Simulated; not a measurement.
# Reading EPR parameters

A crystal has the composition KMO2, where M is a 3d element. A calculation (PBE+U, spin-orbit coupling in second variation) gives:

| Property | Result |
| --- | --- |
| S | 3/2 |
| g | ⊥ 1.9833, ∥ 1.9804 |
| D, with anisotropic exchange | -0.654 cm⁻¹ (-19.6 GHz) |
| moment in its sphere | 2.53 μB |

**Question.** Which ion is it, and why?

The crystal is KCrO2, space group R-3m. The spin sits on Cr, with 6 O at 2.04 Å round it. With the usual charges of the other elements M must be +3. High-spin ions of that charge with S = 3/2 are d3 and d7, Cr and Ni; the sign of the g shift picks Cr³⁺ d³. Low-spin ions are left aside. The shift is negative: in a shell less than half full the orbital moment opposes the spin.

Run time: 31 s on 2 threads of Intel Xeon 6975P-C (Granite Rapids), shared host (SCF, magnetic anisotropy and fields at the nuclei, PBE+U, spin-polarised, KCrO2, 4 atoms, k-mesh 7×7×7, cutoff 420 eV).

[Hosts, paths, dates, database ids (printed as entryN), source tags and the programs' standing remarks are cut or masked in the printed files.]
